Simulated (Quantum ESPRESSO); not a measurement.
## NaCl (Fm-3m): a volume series of phonon spectra

Which modes of NaCl drive its thermal expansion?

Measurements to reproduce:
- volume expansion coefficient 121.2 1e-6/K near room temperature (given in “Descriptors for thermal expansion in solids”, 2017, arXiv:1701.03966)
- volume expansion coefficient 119.1 1e-6/K and heat capacity C_P per formula unit 50.54 J/mol/K near room temperature (given in “High-Throughput Prediction of Finite-Temperature Properties using the Quasi-Harmonic Approximation”, 2016, arXiv:1603.06924)

Calculated with Quantum ESPRESSO 7.5; DFT PBEsol, scalar-relativistic, plane waves, PseudoDojo norm-conserving pseudopotentials.

The database entry behind the starting cell differs from later determinations by our own check (an axis about 0.4 % short against later determinations), so it need not match the best structure at ambient conditions.

**1. The structure**

The structure is cubic, space group Fm-3m (No. 225). The conventional cell has a = 5.620 Å, b = 5.620 Å, c = 5.620 Å, α = 90.00°, β = 90.00°, γ = 90.00°. Nearest to Na lie 6 Cl at 2.81 Å. Nearest to Cl lie 6 Na at 2.81 Å. Farther neighbours and most contacts between anions are not listed.

**2. Probe on a coarse mesh**

Before spending time, one coarse run tells the gap and the pressure of the starting cell.

File probe.in:

```
 &control
    calculation='scf',
    prefix='x',
    outdir='./tmp',
    pseudo_dir='./pseudo',
    tprnfor=.true.,
    tstress=.true.,
    verbosity='high',
 /
 &system
    ibrav=0,
    nat=2,
    ntyp=2,
    ecutwfc=88.0,
    occupations='smearing',
    smearing='gaussian',
    degauss=0.01,
 /
 &electrons
    conv_thr=1.0d-07,
    mixing_beta=0.7,
    electron_maxstep=100,
 /
ATOMIC_SPECIES
 Na     22.9898  Na.upf
 Cl     35.4500  Cl.upf
CELL_PARAMETERS angstrom
     0.000000000    2.810000000    2.810000000
     2.810000000    0.000000000    2.810000000
     2.810000000    2.810000000    0.000000000
ATOMIC_POSITIONS crystal
 Na     0.000000000   0.000000000   0.000000000
 Cl     0.500000000   0.500000000   0.500000000
K_POINTS automatic
 6 6 6 0 0 0
```

Command:

```bash
> OMP_NUM_THREADS=1 mpirun -n 8 pw.x -nk 8 -in probe.in > probe.out
```

Output:

```text
Program PWSCF v.7.5

     This program is part of the open-source Quantum ESPRESSO suite
     for quantum simulation of materials; please cite
         "P. Giannozzi et al., J. Phys.:Condens. Matter 21 395502 (2009);
         "P. Giannozzi et al., J. Phys.:Condens. Matter 29 465901 (2017);
         "P. Giannozzi et al., J. Chem. Phys. 152 154105 (2020);
     in publications or presentations arising from this work. More details at

     Message from routine setup:
     using ibrav=0 with symmetry is DISCOURAGED, use correct ibrav instead

     G-vector sticks info
     --------------------
     sticks:   dense  smooth     PW     G-vecs:    dense   smooth      PW
     Sum        1369    1369    397                33487    33487    5209

     Using Slab Decomposition

     bravais-lattice index     =            0
     lattice parameter (alat)  =       7.5097  a.u.
     unit-cell volume          =     299.4646 (a.u.)^3
     number of atoms/cell      =            2
     number of atomic types    =            2
     number of electrons       =        16.00
     number of Kohn-Sham states=           12
     kinetic-energy cutoff     =      88.0000  Ry
     charge density cutoff     =     352.0000  Ry
     scf convergence threshold =      1.0E-07
     mixing beta               =       0.7000
     number of iterations used =            8  plain     mixing
     Exchange-correlation= PBESOL
                           (   1   4  10   8   0   0   0)

     celldm(1)=   7.509658  celldm(2)=   0.000000  celldm(3)=   0.000000
     celldm(4)=   0.000000  celldm(5)=   0.000000  celldm(6)=   0.000000

     crystal axes: (cart. coord. in units of alat)
               a(1) = (   0.000000   0.707107   0.707107 )
               a(2) = (   0.707107   0.000000   0.707107 )
               a(3) = (   0.707107   0.707107   0.000000 )

     reciprocal axes: (cart. coord. in units 2 pi/alat)
               b(1) = ( -0.707107  0.707107  0.707107 )
               b(2) = (  0.707107 -0.707107  0.707107 )
               b(3) = (  0.707107  0.707107 -0.707107 )

     PseudoPot. # 1 for Na read from file:
     ./pseudo/Na.upf
     Pseudo is Norm-conserving, Zval =  9.0
     Using radial grid of 2016 points,  4 beta functions with:
                l(1) =   0
                l(2) =   0
                l(3) =   1
                l(4) =   1

     PseudoPot. # 2 for Cl read from file:
     ./pseudo/Cl.upf
     Pseudo is Norm-conserving + core correction, Zval =  7.0
     Using radial grid of 1028 points,  6 beta functions with:
                l(1) =   0
                l(2) =   0
                l(3) =   1
                l(4) =   1
                l(5) =   2
                l(6) =   2

     atomic species   valence    mass     pseudopotential
     Na                9.00    22.98980     Na( 1.00)
     Cl                7.00    35.45000     Cl( 1.00)

     48 Sym. Ops., with inversion, found

                                    s                        frac. trans.

      isym =  1     identity

 cryst.   s( 1) = (     1          0          0      )
                  (     0          1          0      )
                  (     0          0          1      )

 cart.    s( 1) = (  1.0000000 -0.0000000  0.0000000 )
                  ( -0.0000000  1.0000000  0.0000000 )
                  ( -0.0000000  0.0000000  1.0000000 )

      isym =  2     180 deg rotation - cart. axis [0,0,1]

 cryst.   s( 2) = (     0          1         -1      )
                  (     1          0         -1      )
                  (     0          0         -1      )

 cart.    s( 2) = ( -1.0000000  0.0000000  0.0000000 )
                  (  0.0000000 -1.0000000  0.0000000 )
                  (  0.0000000 -0.0000000  1.0000000 )

      isym =  3     180 deg rotation - cart. axis [0,1,0]

 cryst.   s( 3) = (     0         -1          1      )
                  (     0         -1          0      )
                  (     1         -1          0      )

 cart.    s( 3) = ( -1.0000000 -0.0000000 -0.0000000 )
                  (  0.0000000  1.0000000 -0.0000000 )
                  (  0.0000000  0.0000000 -1.0000000 )

      isym =  4     180 deg rotation - cart. axis [1,0,0]

 cryst.   s( 4) = (    -1          0          0      )
                  (    -1          0          1      )
                  (    -1          1          0      )

 cart.    s( 4) = (  1.0000000  0.0000000 -0.0000000 )
                  ( -0.0000000 -1.0000000 -0.0000000 )
                  ( -0.0000000 -0.0000000 -1.0000000 )

      isym =  5     180 deg rotation - cart. axis [1,1,0]

 cryst.   s( 5) = (    -1          0          1      )
[...]
cart.    s( 5) = ( -0.0000000  1.0000000 -0.0000000 )
[...]
isym =  6     180 deg rotation - cart. axis [1,-1,0]

 cryst.   s( 6) = (     0         -1          0      )
[...]
cart.    s( 6) = (  0.0000000 -1.0000000 -0.0000000 )
[...]
isym =  7      90 deg rotation - cart. axis [0,0,-1]

 cryst.   s( 7) = (     0          1          0      )
[...]
cart.    s( 7) = (  0.0000000  1.0000000  0.0000000 )
[...]
isym =  8      90 deg rotation - cart. axis [0,0,1]

 cryst.   s( 8) = (     1          0         -1      )
[...]
cart.    s( 8) = ( -0.0000000 -1.0000000  0.0000000 )
[...]
isym =  9     180 deg rotation - cart. axis [1,0,1]

 cryst.   s( 9) = (    -1          1          0      )
[...]
cart.    s( 9) = (  0.0000000  0.0000000  1.0000000 )
[...]
isym = 10     180 deg rotation - cart. axis [-1,0,1]

 cryst.   s(10) = (     0          0         -1      )
[...]
cart.    s(10) = ( -0.0000000  0.0000000 -1.0000000 )
[...]
isym = 11      90 deg rotation - cart. axis [0,1,0]

 cryst.   s(11) = (     0          0          1      )
[...]
cart.    s(11) = ( -0.0000000 -0.0000000  1.0000000 )
[...]
isym = 12      90 deg rotation - cart. axis [0,-1,0]

 cryst.   s(12) = (     1         -1          0      )
[...]
cart.    s(12) = (  0.0000000 -0.0000000 -1.0000000 )
[...]
isym = 13     180 deg rotation - cart. axis [0,1,1]

 cryst.   s(13) = (     1          0          0      )
[...]
cart.    s(13) = ( -1.0000000  0.0000000 -0.0000000 )
[...]
isym = 14     180 deg rotation - cart. axis [0,1,-1]

[...]
8.1664  11.6710  11.8807  11.8807

     occupation numbers
     1.0000   1.0000   1.0000   1.0000   1.0000   1.0000   1.0000   1.0000
     0.0000   0.0000   0.0000   0.0000

          k = 0.2357 0.0000-0.0000 (  4164 PWs)   bands (ev):

   -47.5133 -19.6102 -19.6050 -19.6050 -11.4711   0.4356   0.9135   0.9135
     7.1650  10.7576  12.6477  12.6477

     occupation numbers
     1.0000   1.0000   1.0000   1.0000   1.0000   1.0000   1.0000   1.0000
     0.0000   0.0000   0.0000   0.0000

          k = 0.3536 0.1179-0.1179 (  4169 PWs)   bands (ev):

   -47.5129 -19.6211 -19.6067 -19.6065 -11.3330  -0.2422   0.7273   0.7683
     8.2913  10.2911  11.5870  12.8488

     occupation numbers
     1.0000   1.0000   1.0000   1.0000   1.0000   1.0000   1.0000   1.0000
     0.0000   0.0000   0.0000   0.0000

          k =-0.2357-0.4714 0.4714 (  4180 PWs)   bands (ev):

   -47.5126 -19.6300 -19.6088 -19.6068 -11.2150  -0.7119   0.4962   0.7188
     8.7977  10.8501  11.3116  12.4640

     occupation numbers
     1.0000   1.0000   1.0000   1.0000   1.0000   1.0000   1.0000   1.0000
     0.0000   0.0000   0.0000   0.0000

          k =-0.1179-0.3536 0.3536 (  4190 PWs)   bands (ev):

   -47.5127 -19.6281 -19.6100 -19.6052 -11.2415  -0.5975   0.4451   0.8091
     8.8125  10.9648  11.1694  12.4170

     occupation numbers
     1.0000   1.0000   1.0000   1.0000   1.0000   1.0000   1.0000   1.0000
     0.0000   0.0000   0.0000   0.0000

          k = 0.0000-0.2357 0.2357 (  4181 PWs)   bands (ev):

[...]
occupation numbers
[...]
k = 0.4714 0.0000-0.0000 (  4160 PWs)   bands (ev):

[...]
occupation numbers
[...]
k =-0.1179-0.5893 0.5893 (  4158 PWs)   bands (ev):

[...]
occupation numbers
[...]
k =-0.0000-0.4714 0.4714 (  4157 PWs)   bands (ev):

[...]
occupation numbers
[...]
k =-0.7071 0.0000 0.0000 (  4184 PWs)   bands (ev):

   -47.5124 -19.6246 -19.6116 -19.6116 -11.1770  -0.6464   0.4648   0.4648
     8.5283   8.9412  12.2871  15.8004

     occupation numbers
     1.0000   1.0000   1.0000   1.0000   1.0000   1.0000   1.0000   1.0000
     0.0000   0.0000   0.0000   0.0000

          k =-0.2357-0.4714 0.7071 (  4182 PWs)   bands (ev):

   -47.5126 -19.6239 -19.6124 -19.6077 -11.2294  -0.4333   0.3082   0.6442
     9.3591  10.0796  10.7738  13.2402

     occupation numbers
     1.0000   1.0000   1.0000   1.0000   1.0000   1.0000   1.0000   1.0000
     0.0000   0.0000   0.0000   0.0000

          k =-0.1179-0.3536 0.5893 (  4174 PWs)   bands (ev):

   -47.5125 -19.6244 -19.6149 -19.6095 -11.1764  -0.4449   0.0587   0.5317
     9.8279  10.1606  10.9006  12.8061

     occupation numbers
     1.0000   1.0000   1.0000   1.0000   1.0000   1.0000   1.0000   1.0000
     0.0000   0.0000   0.0000   0.0000

          k =-0.7071 0.2357 0.0000 (  4176 PWs)   bands (ev):

   -47.5124 -19.6213 -19.6148 -19.6133 -11.1637  -0.4122   0.1348   0.3420
     9.3918   9.7823  11.4407  13.0319

     occupation numbers
     1.0000   1.0000   1.0000   1.0000   1.0000   1.0000   1.0000   1.0000
     0.0000   0.0000   0.0000   0.0000

     the Fermi energy is     4.7794 ev

!    total energy              =    -124.24675477 Ry
     estimated scf accuracy    <       0.00000004 Ry
     smearing contrib. (-TS)   =      -0.00000000 Ry
     internal energy E=F+TS    =    -124.24675477 Ry

     The total energy is F=E-TS. E is the sum of the following terms:
     one-electron contribution =     -73.86231132 Ry
     hartree contribution      =      41.14738703 Ry
     xc contribution           =     -22.48094505 Ry
     ewald contribution        =     -69.05088543 Ry

     convergence has been achieved in   6 iterations

     Forces acting on atoms (cartesian axes, Ry/au):

     atom    1 type  1   force =     0.00000000    0.00000000    0.00000000
     atom    2 type  2   force =     0.00000000    0.00000000    0.00000000
     The non-local contrib.  to forces
     atom    1 type  1   force =    -0.00000000    0.00000000   -0.00000000
     atom    2 type  2   force =     0.00000000    0.00000000    0.00000000
     The ionic contribution  to forces
     atom    1 type  1   force =    -0.00000000   -0.00000000   -0.00000000
     atom    2 type  2   force =    -0.00000000    0.00000000   -0.00000000
     The local contribution  to forces
     atom    1 type  1   force =     0.00000000    0.00000000   -0.00000000
     atom    2 type  2   force =     0.00000000    0.00000000    0.00000000
     The core correction contribution to forces
     atom    1 type  1   force =     0.00000000    0.00000000    0.00000000
     atom    2 type  2   force =     0.00000000   -0.00000000    0.00000000
     The Hubbard contrib.    to forces
     atom    1 type  1   force =     0.00000000    0.00000000    0.00000000
     atom    2 type  2   force =     0.00000000    0.00000000    0.00000000
     The SCF correction term to forces
     atom    1 type  1   force =     0.00000000   -0.00000000   -0.00000000
     atom    2 type  2   force =     0.00000000    0.00000000    0.00000000

     Total force =     0.000000     Total SCF correction =     0.000000

     Computing stress (Cartesian axis) and pressure

          total   stress  (Ry/bohr**3)                   (kbar)     P=       -2.06
  -0.00001398  -0.00000000   0.00000000           -2.06       -0.00        0.00
   0.00000000  -0.00001398  -0.00000000            0.00       -2.06       -0.00
  -0.00000000  -0.00000000  -0.00001398           -0.00       -0.00       -2.06

     kinetic stress (kbar)  21881.66      0.00      0.00
                                0.00  21881.66      0.00
                                0.00      0.00  21881.66

     local   stress (kbar)  -6480.28     -0.00      0.00
                               -0.00  -6480.28      0.00
                                0.00      0.00  -6480.28

     nonloc. stress (kbar)  -7597.76      0.00     -0.00
                                0.00  -7597.76      0.00
                               -0.00      0.00  -7597.76

     hartree stress (kbar)   6737.57      0.00      0.00
                                0.00   6737.57      0.00
                                0.00      0.00   6737.57

     exc-cor stress (kbar)  -1639.61     -0.00      0.00
                               -0.00  -1639.61      0.00
                                0.00      0.00  -1639.61

     corecor stress (kbar)  -1597.08     -0.00     -0.00
                               -0.00  -1597.08      0.00
                               -0.00      0.00  -1597.08

     ewald   stress (kbar) -11306.55      0.00      0.00
                                0.00 -11306.55      0.00
                                0.00      0.00 -11306.55

     hubbard stress (kbar)      0.00      0.00      0.00
                                0.00      0.00      0.00
                                0.00      0.00      0.00

     DFT-D   stress (kbar)      0.00      0.00      0.00
[...]
XDM     stress (kbar)      0.00      0.00      0.00
[...]
dft-nl  stress (kbar)      0.00      0.00      0.00
                                0.00      0.00      0.00
                                0.00      0.00      0.00

     TS-vdW  stress (kbar)      0.00      0.00      0.00
                                0.00      0.00      0.00
                                0.00      0.00      0.00

     MDB     stress (kbar)      0.00      0.00      0.00
                                0.00      0.00      0.00
                                0.00      0.00      0.00

     3D-RISM stress (kbar)      0.00      0.00      0.00
                                0.00      0.00      0.00
                                0.00      0.00      0.00

     Writing all to output data dir ./tmp/x.save/ :
     XML data file, charge density, pseudopotentials, collected wavefunctions

   JOB DONE.
```

It took 2.2 s on 8 MPI ranks of Arm Neoverse V2, shared host; 17 s of CPU time.

This step gave:

```yaml
volume_per_atom: 22.19 Å³
pressure: -0.2060 GPa
gap_on_the_k_mesh: 4.975 eV
```

The start is under -0.21 GPa at this level and looks like an insulator or semiconductor on this mesh.

(Part 1 of 8 ends here.)

[Logs are printed without paths, hosts, clocks, repeated set-up lines and the standing remarks that a program may print on its own settings, such as how far it seeks lower states.]

[Hosts, paths, dates, database ids (printed as entryN), source tags and the programs' standing remarks are cut or masked in the printed files.]

[A step with changed settings may run another functional than the one named; its input shows which.]

[Of the runs on displaced cells, only some may be shown.]
